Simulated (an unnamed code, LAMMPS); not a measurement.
**Localised basis functions on water on Au(111) at 330 K (135 atoms)**

Wanted: errors and times of a linear-scaling basis for water on Au(111) at 330 K (135 atoms). A setting counts as converged where the r.m.s. difference of forces stays under 1 % of the r.m.s. force.

Calculated with the unnamed code; Kohn-Sham DFT, PBE+D3(BJ), PAW (set soft_2, large core), plane waves.

Report form: the programs' logs are mostly left out.

### 1. Set-up

The cell holds 135 atoms: 36 Au, 33 O and 66 H. Its edges and angles: a = 8.655 Å, b = 9.994 Å, c = 18.758 Å, α = 90.0°, β = 90.0°, γ = 90.0°. It derives from Au (Au(111), 3 layers of 3 x 4 atoms, a = 4.08 A). 33 H2O placed at random, at 0.997 g/cm³, on a fixed slab of Au(111), 3 layers of 3 x 4 atoms, a = 4.08 Å, filling the gap to the slab's periodic image; overlaps pushed apart, then 10 ps at 400 K with 12-6 metals of Heinz, Vaia, Farmer and Naik (J. Phys. Chem. C 112, 17281 (2008)); SPC/E water (Berendsen, Grigera and Straatsma, J. Phys. Chem. 91, 6269 (1987)). Snapshot after 20 ps at 330 K and fixed volume. Regions: solid, 36 atoms (36 Au); liquid, 99 atoms (33 O and 66 H).

Before any run, some limits are plain. The network of contacts between molecules at the start is that of the classical potential that made the cell, and needn't be the one that DFT or experiment would give. No spin–orbit coupling is included, so levels derived from the heavy atoms are approximate.

### 2. The classical run that made the cell

A classical potential supplies the starting structure, since it reaches far longer times than DFT.

This step: classical MD, 12-6 metals of Heinz, Vaia, Farmer and Naik (J. Phys. Chem. C 112, 17281 (2008)); SPC/E water (Berendsen, Grigera and Straatsma, J. Phys. Chem. 91, 6269 (1987)) (LAMMPS 22 Jul 2025 - Update 4).

in.lmp reads:

```
# water on Au(111)
units real
atom_style full
boundary p p p
bond_style harmonic
angle_style harmonic
dihedral_style opls
improper_style harmonic
special_bonds lj 0 0 0.5 coul 0 0 0.75
read_data data.lmp
group solid id <= 36
group liq subtract all solid
fix hold solid setforce 0 0 0
neigh_modify exclude group solid solid
neigh_modify delay 0 every 1 check yes one 4000
comm_modify cutoff 12.0
timestep 0.5
thermo_style custom step time temp pe press density
compute tl liq temp
thermo_modify temp tl
thermo_modify norm yes
# push overlapping molecules apart
pair_style soft 2.6
pair_coeff * * 0.0
variable a equal ramp(1,60)
fix ad all adapt 1 pair soft a * * v_a
velocity liq create 400 680393 mom yes dist gaussian
fix lim liq nve/limit 0.03
fix lan liq langevin 400 400 50 680394 zero yes
thermo 1000
run 3000 post no
unfix ad
pair_style lj/cut/coul/long 7.8
pair_modify mix arithmetic
# [... 22 lines left out ...]
compute msd liq msd com yes
thermo 5000
fix md liq nvt temp 330 330 100
run 20000 post no
print "== T330: mean square displacement over the hold $(c_msd[4]:%.2f) A^2"
unfix md
uncompute msd
write_dump all custom T330.dump id type xs ys zs modify sort id
```

Run with:

```bash
$ lmp -in in.lmp -log none -nocite
```

The input also reads data.lmp (atoms, bonds and types; not printed here).

### 3. Plane-wave single point

The first run uses the default basis; a harder plane-wave run follows as the reference for the support functions.

input.yaml reads:

```yaml
crystal:
  lattice:
    - [8.65499, 0.0, 0.0]
    - [0.0, 9.99392, 0.0]
    - [0.0, 0.0, 18.7584]
  atoms:
    - { symbol: Au, position: [0.16667, 0.08333, 0.0] }
    - { symbol: Au, position: [0.5, 0.08333, 0.0] }
    - { symbol: Au, position: [0.83333, 0.08333, 0.0] }
    - { symbol: Au, position: [0.0, 0.33333, 0.0] }
    - { symbol: Au, position: [0.33333, 0.33333, 0.0] }
    - { symbol: Au, position: [0.66667, 0.33333, 0.0] }
    - { symbol: Au, position: [0.16667, 0.58334, 0.0] }
    - { symbol: Au, position: [0.5, 0.58334, 0.0] }
    - { symbol: Au, position: [0.83333, 0.58334, 0.0] }
    - { symbol: Au, position: [0.0, 0.83334, 0.0] }
    - { symbol: Au, position: [0.33333, 0.83334, 0.0] }
    - { symbol: Au, position: [0.66667, 0.83334, 0.0] }
    - { symbol: Au, position: [0.0, 0.16667, 0.12558] }
    - { symbol: Au, position: [0.33333, 0.16667, 0.12558] }
    - { symbol: Au, position: [0.66667, 0.16667, 0.12558] }
    - { symbol: Au, position: [0.16667, 0.41666, 0.12558] }
    - { symbol: Au, position: [0.5, 0.41666, 0.12558] }
    - { symbol: Au, position: [0.83333, 0.41666, 0.12558] }
    - { symbol: Au, position: [0.0, 0.66666, 0.12558] }
    - { symbol: Au, position: [0.33333, 0.66666, 0.12558] }
    - { symbol: Au, position: [0.66667, 0.66666, 0.12558] }
    - { symbol: Au, position: [0.16667, 0.91667, 0.12558] }
    - { symbol: Au, position: [0.5, 0.91667, 0.12558] }
    - { symbol: Au, position: [0.83333, 0.91667, 0.12558] }
    - { symbol: Au, position: [0.0, 0.0, 0.25115] }
    - { symbol: Au, position: [0.33333, 0.0, 0.25115] }
    - { symbol: Au, position: [0.66667, 0.0, 0.25115] }
    - { symbol: Au, position: [0.16667, 0.25, 0.25115] }
    - { symbol: Au, position: [0.5, 0.25, 0.25115] }
    - { symbol: Au, position: [0.83333, 0.25, 0.25115] }
    - { symbol: Au, position: [0.0, 0.5, 0.25115] }
    - { symbol: Au, position: [0.33333, 0.5, 0.25115] }
    [... 97 atom lines left out ...]
    - { symbol: O, position: [0.22013, 0.98881, 0.84828] }
    - { symbol: H, position: [0.13909, 0.02087, 0.88223] }
    - { symbol: H, position: [0.22956, 0.05348, 0.80784] }
    - { symbol: O, position: [0.9471, 0.15511, 0.3923] }
    - { symbol: H, position: [0.93831, 0.05545, 0.39472] }
    - { symbol: H, position: [0.05181, 0.18312, 0.40918] }
kpoints:
  mp_grid: { grid: [2, 2, 1] }
hamiltonian:
  xc: pbe
  dispersion: d3bj
  pseudopotentials: { kind: paw, core: large }
scf:
  occupations: { method: fermi_dirac, width: 0.025 }
output:
  forces: true
  stress: true
  populations: intrinsic
  dos:
    method: { smearing: { sigma: 0.15 } }
    de: 0.1
    projected:
      site_lists:
        Au: [Au]
        H: [H]
        O: [O]
        solid: [0, 1, 2, 3, 4, 5, 6, 7, 8, 9, 10, 11, 12, 13, 14, 15, 16, 17, 18, 19, 20, 21, 22, 23, 24, 25, 26, 27, 28, 29, 30, 31, 32, 33, 34, 35]
  eigenvalues: true
  write_density: true
  write_potential: true
  volumetric_format: npy
```

Run with:

```bash
$ dft run input.yaml --threads 8 --pin off --max-ram 15872MiB --backend cpu --events-out ev --progress --plain --runs-dir out
```

Wall time 1.7 min (8 threads of Arm Neoverse V2, shared host); peak memory 12 GiB; 13 min of CPU time.

The program notes that potentials were chosen by core size and the exchange-correlation potential is rough where the density is thin.

Numbers from this run:

* free energy: -401411.8909 eV
* free energy per atom: -2973.4214 eV/atom
* SCF cycles: 21
* pressure: -1.528 GPa
* r.m.s. force component: 0.4545 eV/Å
* longest force: 1.498 eV/Å
* Fermi energy: 5.909 eV
* levels partly filled by over 2 per cent: 11

The r.m.s. force component of 0.45 eV/Å and the pressure of -1.5 GPa set the scale for the differences below.

### 4. Plane waves at 750 eV (750 eV)

A harder cutoff gives the support functions a reference with less basis error.

input.yaml, the sections that differ from step 3:

```yaml
output:
  forces: true
  eigenvalues: true
basis:
  ecutwfc: "750 eV"
# crystal, kpoints, hamiltonian, scf: as in step 3
```

It took 2.6 min on 8 threads; peak memory 10 GiB; 20 min of CPU time.

The program notes that it cut back its work space to fit the memory limit.

Forces differ from the reference by 9.0 meV/Å r.m.s., 2.0 % of their size, over a tolerance of 1 %; the energy by -4.3 meV/atom. It took 2.6 min and 21 cycles; the reference's time can't be set against it, since the two runs asked for unlike analyses. This is the tighter run, so the reference isn't converged in this setting (nor is this run shown to be).

### 5. Support functions low

The cell is solved in localised support functions. Besides, the program derives a nominal cutoff of 420 eV for this run, against the reference's 750.

This step: Kohn-Sham DFT, PBE+D3(BJ), PAW (set soft_2, large core), localised support functions (low) (unnamed code).

input.yaml, the sections that differ from step 4:

```yaml
scf:
  occupations: { method: fermi_dirac, width: 0.025 }
  eigensolver: { kind: { support_functions: { accuracy: low } } }
  mixing: { beta: 0.4 }
  max_iter: 150
output:
  forces: true
# crystal, kpoints, hamiltonian: as in step 4
# basis: removed
```

It took 78 s on 8 threads; peak memory 4 GiB; 10 min of CPU time.

The program notes that the band table was not solved further than the SCF left it and it switched symmetry off.

Keys that differ from the reference: basis.ecutwfc removed, support_functions.accuracy = "low", scf.max_iter = 150 and scf.mixing.beta = 0.4.

Forces differ from the reference by 2.4 meV/Å r.m.s., 0.52 % of their size, within a tolerance of 1 %; the energy by -0.62 meV/atom. It took 0.50 times the reference's time (shared host, so rough).

### 6. Support functions medium

With localised support functions most steps grow linearly with size, though the diagonalisation grows faster unless the density matrix is cut; this run measures error and cost at this size. Besides, the program derives a nominal cutoff of 464 eV for this run, against the reference's 750.

This step: Kohn-Sham DFT, PBE+D3(BJ), PAW (set soft_2, large core), localised support functions (medium) (unnamed code).

Changes to input.yaml since step 5:

```diff
@@ -15,3 +15,3 @@
   occupations: { method: fermi_dirac, width: 0.025 }
-  eigensolver: { kind: { support_functions: { accuracy: low } } }
+  eigensolver: { kind: { support_functions: { accuracy: medium } } }
   mixing: { beta: 0.4 }
```

It took 91 s on 8 threads; peak memory 4.3 GiB; 12 min of CPU time.

Keys that differ from the reference: basis.ecutwfc removed, support_functions.accuracy = "medium", scf.max_iter = 150 and scf.mixing.beta = 0.4.

Forces differ from the reference by 2.4 meV/Å r.m.s., 0.53 % of their size, within a tolerance of 1 %; the energy by -0.64 meV/atom. It took 0.58 times the reference's time (shared host, so rough).

### 7. Support functions medium, radius 2.96 Å

The radius confines each support function; a larger one gives more freedom and more work per atom.

input.yaml, the sections that differ from step 6:

```yaml
scf:
  occupations: { method: fermi_dirac, width: 0.025 }
  eigensolver: { kind: { support_functions: { accuracy: medium, radius: 2.96 } } }
  mixing: { beta: 0.4 }
  max_iter: 150
output:
  forces: true
  eigenvalues: true
# crystal, kpoints, hamiltonian: as in step 6
```

The job ended after 2.2 s (8 threads; peak memory 0.35 GiB).

The program refuses radii under 3.32 Å for these atoms at this level.

### 8. Other settings

Changed here: hamiltonian.hubbard.double_counting = "fll", hamiltonian.hubbard.sites = [{"species": "Au", "l": "d", "u_eff": 2.0}] and magnetization.spin_polarized = true.

This step: Kohn-Sham DFT, PBE+D3(BJ)+U, PAW (set soft_2, large core), plane waves (unnamed code).

input.yaml, the sections that differ from step 7:

```yaml
hamiltonian:
  xc: pbe
  dispersion: d3bj
  pseudopotentials: { kind: paw, core: large }
  hubbard: { sites: [{ species: Au, l: d, u_eff: 2.0 }], double_counting: fll }
scf:
  occupations: { method: fermi_dirac, width: 0.025 }
output:
  forces: true
  stress: true
  populations: intrinsic
  dos:
    method: { smearing: { sigma: 0.08 } }
    de: 0.1
    projected:
      site_lists:
        Au: [Au]
        H: [H]
        O: [O]
        solid: [0, 1, 2, 3, 4, 5, 6, 7, 8, 9, 10, 11, 12, 13, 14, 15, 16, 17, 18, 19, 20, 21, 22, 23, 24, 25, 26, 27, 28, 29, 30, 31, 32, 33, 34, 35]
  eigenvalues: true
magnetization:
  spin_polarized: true
# crystal, kpoints: as in step 7
```

Run time: 4.4 min. Hardware: 8 threads; peak memory 11 GiB.

The program notes that spin was on with no starting moments. Further notices: filled band counts differ across k points.

Forces differ from the reference by 12 meV/Å r.m.s., 2.7 % of their size; the pressure by +0.53 GPa. It took 4.4 min and 45 cycles; the reference's time can't be set against it, since the two runs asked for unlike analyses. The run ended on the unpolarised solution; from a start without moments that doesn't show that none is preferred.

### 9. All settings compared

Differences are against the plane-wave reference (Kohn-Sham DFT, PBE+D3(BJ), PAW (set soft_2, large core), plane waves), whose r.m.s. force component is 0.454 eV/Å. Energies are set beside the reference only for runs with its functional, potentials and electron count. Times are for 8 threads of Arm Neoverse V2, shared host. The reference's time includes the DOS, the stress and grids, which some other runs skip.

```csv
run,"Δ force, r.m.s. (meV/Å)",share of r.m.s. force (%),Δ energy (meV/atom),Δ pressure (GPa),cycles,time,host memory (GiB)
reference,-,-,-,-,21,1.7 min,12
plane waves at 750 eV (750 eV),9.00,1.98,-4.25,-,21,2.6 min,10
"hamiltonian.hubbard.double_counting = "fll", hamiltonian.hubbard.sites = [{"species": "Au", "l": "d", "u_eff": 2.0}] and magnetization.spin_polarized = true §",12.1,2.67,-,0.525,45,4.4 min,11
```

§ No starting moments were typed, so this run doesn't test for magnetism.

### 10. The ladder side by side

Each row is set against the run with plane waves at 750 eV (Kohn-Sham DFT, PBE+D3(BJ), PAW (set soft_2, large core), plane waves; r.m.s. force component 0.461 eV/Å). Energies are set beside the reference only for runs with its functional, potentials and electron count. Times are for 8 threads of Arm Neoverse V2, shared host.

```csv
run,"Δ force, r.m.s. (meV/Å)",share of r.m.s. force (%),Δ energy (meV/atom),cycles,time,host memory (GiB)
reference,-,-,-,21,2.6 min,10
support functions low,2.39,0.518,-0.624,18,78 s,4.0
support functions medium,2.42,0.525,-0.643,20,91 s,4.3
```

### 11. The first run in detail

The first run, on the default basis, asked for the full analyses, so its electronic structure is set out here.

Length of the force by element:

```csv
element,coordination,atoms,mean length of the force (eV/Å),spread,least,most
Au,all,36,0.128,0.0894,0.009,0.318
H,all,66,0.967,0.307,0.149,1.50
O,all,33,0.602,0.294,0.0531,1.34
```

Intrinsic-atomic-orbital charges by element:

```csv
element,coordination,atoms,mean charge (e),spread,least,most
Au,all,36,0.0163,0.0273,-0.0272,0.0602
H,all,66,0.374,0.0177,0.276,0.404
O,all,33,-0.766,0.0218,-0.832,-0.698
```

By region:

```csv
region,atoms,mean length of the force (eV/Å),net charge (e)
solid,36,0.128,0.59
liquid,99,0.845,-0.59
```

Density of states as counts of states in windows of 1 eV (from the Fermi level), total and the larger projections:

```csv
from (eV),to (eV),total,solid,Au d,O p,Au s,H s
-14,-11,0.0,0.0,0.0,0.0,0.0,0.0
-11,-10,4.4,0.0,0.0,3.0,0.0,1.4
-10,-9,29.9,0.7,0.1,19.9,0.6,8.8
-9,-8,35.9,3.9,0.2,22.3,3.7,9.2
-8,-7,8.7,8.3,2.4,0.3,6.0,0.1
-7,-6,62.0,47.2,37.7,11.4,9.5,1.6
-6,-5,79.4,51.8,49.1,22.3,2.7,2.1
-5,-4,116.9,88.5,85.6,24.7,2.9,0.9
-4,-3,114.0,75.7,72.4,36.4,3.3,0.3
-3,-2,107.9,83.9,81.5,23.2,2.3,0.1
-2,-1,24.2,22.6,19.2,1.2,3.4,0.1
-1,0,10.2,8.7,3.7,0.4,5.0,0.2
0,1,14.7,10.9,3.3,0.3,7.7,0.3
1,2,12.4,6.5,1.5,0.2,5.0,0.6
2,3,10.9,4.4,0.7,0.3,3.7,1.6
3,4,18.1,8.0,0.9,0.5,7.1,3.0
4,5,23.5,3.0,0.4,1.2,2.6,6.9
```

Between -23 and -14 eV lie 66 more states.

The levels nearest the highest filled one (over half full), pooled over k-points and spins:

```csv
level less the highest filled one (eV),occupation
-0.0208,1.70
-0.0139,1.62
-0.0076,1.54
-0.0034,1.48
-0.0012,1.44
0,1.42
0.0613,0.351
0.0809,0.177
0.0993,0.089
0.104,0.074
0.117,0.045
0.121,0.038
```

Planar average of the electrostatic potential energy along the normal, with the Fermi level as zero, after a running mean with a triangular window 4 Å wide at its base:

```csv
height (Å),potential energy (eV)
0.0,-9.36
0.6,-9.77
1.0,-9.65
1.6,-9.82
2.2,-10.14
2.6,-10.10
3.2,-9.75
3.7,-9.66
4.2,-9.80
4.8,-9.06
5.3,-7.29
5.9,-4.22
6.4,-1.82
6.9,-1.12
7.5,-1.21
7.9,-0.99
8.5,-0.27
9.1,0.51
9.5,0.90
10.1,0.91
10.7,0.96
11.1,1.11
11.7,1.35
12.2,1.56
12.7,1.80
13.3,1.96
13.8,1.90
14.4,1.33
14.9,0.47
15.4,-0.06
16.0,-0.25
16.4,-0.12
17.0,-1.05
17.6,-3.71
18.0,-6.24
18.6,-8.98
```

Electrostatic potential energy in the cb plane at fractional x = 0.482, with atoms of Au and H and O within 0.2 Å of it. With pseudopotentials it is smooth inside the atoms' cores, unlike the true potential.

Values in eV, 12 rows by 16 columns, each cell a mean:
```
  6 -25 -36   6   7   9 -15   4   9  10  11  11  11   5  10   7
  6 -18 -28   3   2   8  -9   1   9  10  10  10   5 -30   7   8
  7   7   5 -24 -36   7   7   9   9   9   4 -25  -3  -3  10   8
  2   7   6 -18 -28   7   6  10   6   0   6  -8  10  10  11   5
-35   6   7   7   6   8   5  10   5  -3  10  11  11  11  10 -25
-27   3   2   7   7   9   7  10  10   9  10  11  11  11   9 -18
  6 -25 -36   6   7   7 -10  11  10  10   9  10  10   2   1   6
  6 -18 -28   3   2   4 -26  10  10  10   9  10  10 -26 -20   6
  7   7   5 -24 -36   7  -3   9  10   8   9   9   9 -12   7   8
  2   7   6 -17 -28   9   9  10   7   5   9   5   9   7   9   4
-35   6   7   7   6  10   8  10  -7   4  10   8  10   6   8 -25
-27   3   2   7   7  10   7   9   1   7  10  10  10   7   8 -18
```
Columns run along c (18.8 Å; values clipped at the 3rd and 97th percentile), rows up along b (10.0 Å). Atoms in or near the plane, at fractional coordinates: Au at (0.00, 0.08), Au at (0.00, 0.58), Au at (0.13, 0.42), Au at (0.13, 0.92), Au at (0.25, 0.25), Au at (0.25, 0.75), H at (0.55, 0.08), O at (0.85, 0.37), H at (0.91, 0.39), H at (0.84, 0.28), O at (0.39, 0.39), O at (0.71, 0.76), O at (0.84, 0.86), H at (0.80, 0.81) and more.

(Continued in part 2 of 2.)

[Logs are printed without paths, hosts, clocks, repeated set-up lines and the standing remarks that a program may print on its own settings, such as how far it seeks lower states.]

[Hosts, paths, dates, database ids (printed as entryN), source tags and the programs' standing remarks are cut or masked in the printed files.]
